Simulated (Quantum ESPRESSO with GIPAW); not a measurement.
# SiO2: telling polymorphs apart by 29Si NMR

All values are calculated: GIPAW with PBEsol, plane-wave PAW files from pslibrary 1.0.0 recipes, without spin-orbit coupling (Quantum ESPRESSO with GIPAW, a patched development version). Shifts follow from reference lines fitted to measured solids with this functional and these files. 29Si: δ = (321.8 − σ) / 0.962, zero at TMS, fitted to 5 measured values, from Li2Si2O5, LiAlSi2O6 and SiO2, with a scatter of 0.81 ppm r.m.s., on σ without the shape term. Kinds of site that fitted badly were split off after the misses were seen, so the scatter is that of the points kept. Spans are on the shift scale, from tensors without the shape term.

Some cells are computed entries of the Materials Project and may be hypothetical forms.

4 structures of SiO2 from crystal databases, some of which may be hypothetical or stable only far from ambient conditions:

| form | space group | atoms in the primitive cell | its edges (Å) | geometry | Si sites |
| --- | --- | --- | --- | --- | --- |
| A | P4_32_12 | 36 | 7.45, 7.45, 8.58 | atoms relaxed | SiO4, Q4 (8 atoms); SiO4, Q4 (4 atoms) |
| B | I4_122 | 12 | 6.94, 6.94, 6.94 | atoms relaxed | SiO4, Q4 (4 atoms) |
| C | P6_522 | 18 | 7.30, 7.30, 7.01 | atoms relaxed | SiO4, Q4 (6 atoms) |
| D | P2_1 | 12 | 5.19, 8.46, 5.23 | atoms relaxed | SiO4, Q4 (2 atoms); SiO4, Q4 (2 atoms) |

One of them gives these 29Si lines:

```
δ_iso (ppm)  relative area  span (ppm)
     -118.5              2        24.4
     -122.0              1         6.4
```

Simulated spectrum: 29Si MAS at 20 kHz, 14.1 T (119.4 MHz), lines broadened by 0.8 ppm; rigid lattice, with dipolar and J couplings left out. Lines over 1.5 % of the strongest (ppm: area): -118.5: 1.00, -122.0: 0.50.

**Question.** Which form is it?

Form A (P4_32_12). The calculated lines of all forms:

| form | δ_iso (ppm) | relative area | span (ppm) |
| --- | --- | --- | --- |
| A | -118.5 | 2 | 24.4 |
| A | -122.0 | 1 | 6.4 |
| B | -115.5 | 1 | 30.1 |
| C | -133.9 | 1 | 9.3 |
| D | -133.0 | 1 | 3.5 |
| D | -133.1 | 1 | 3.5 |

What tells it apart: from B, the number of sites (2 against 1); from C, the number of sites (2 against 1); from D, the position, 13.3 ppm apart in the mean, several times the scatter of the reference line.

Wall times in the study that this comes from, which may hold more runs than are used here (PBEsol, SiO2, cutoff 55 Ry), on shared hosts:

| program | run | atoms | k-mesh | hardware | wall time |
| --- | --- | --- | --- | --- | --- |
| Quantum ESPRESSO's pw.x | SCF | 12 | 4×2×4 | 4 MPI ranks of Intel Xeon Platinum 8488C (Sapphire Rapids) | 88 s |
| Quantum ESPRESSO's gipaw.x | NMR shieldings | 12 | 4×2×4 | 4 MPI ranks of Intel Xeon Platinum 8488C (Sapphire Rapids) | 6.7 min |
| Quantum ESPRESSO's pw.x | SCF | 18 | 2×2×2 | 4 MPI ranks of Arm Neoverse V1 | 2 min |
| Quantum ESPRESSO's gipaw.x | NMR shieldings | 18 | 2×2×2 | 4 MPI ranks of Arm Neoverse V1 | 6.9 min |
| Quantum ESPRESSO's pw.x | SCF | 12 | 5×5×5 | 4 MPI ranks of Arm Neoverse V1 | 3.5 min |
| Quantum ESPRESSO's gipaw.x | NMR shieldings | 12 | 5×5×5 | 4 MPI ranks of Arm Neoverse V1 | 18 min |
| Quantum ESPRESSO's pw.x | SCF | 36 | 2×2×2 | 4 MPI ranks of Arm Neoverse V2 | 5 min |
| Quantum ESPRESSO's gipaw.x | NMR shieldings | 36 | 2×2×2 | 4 MPI ranks of Arm Neoverse V2 | 11 min |

Each time is that of one step. Some steps read the files of earlier runs, which need not all be listed here.

[Logs are printed without paths, hosts, clocks, repeated set-up lines and the standing remarks that a program may print on its own settings, such as how far it seeks lower states.]

[Hosts, paths, dates, database ids (printed as entryN), source tags and the programs' standing remarks are cut or masked in the printed files.]

[This study's Quantum ESPRESSO runs used a patched development version (8.0dev).]
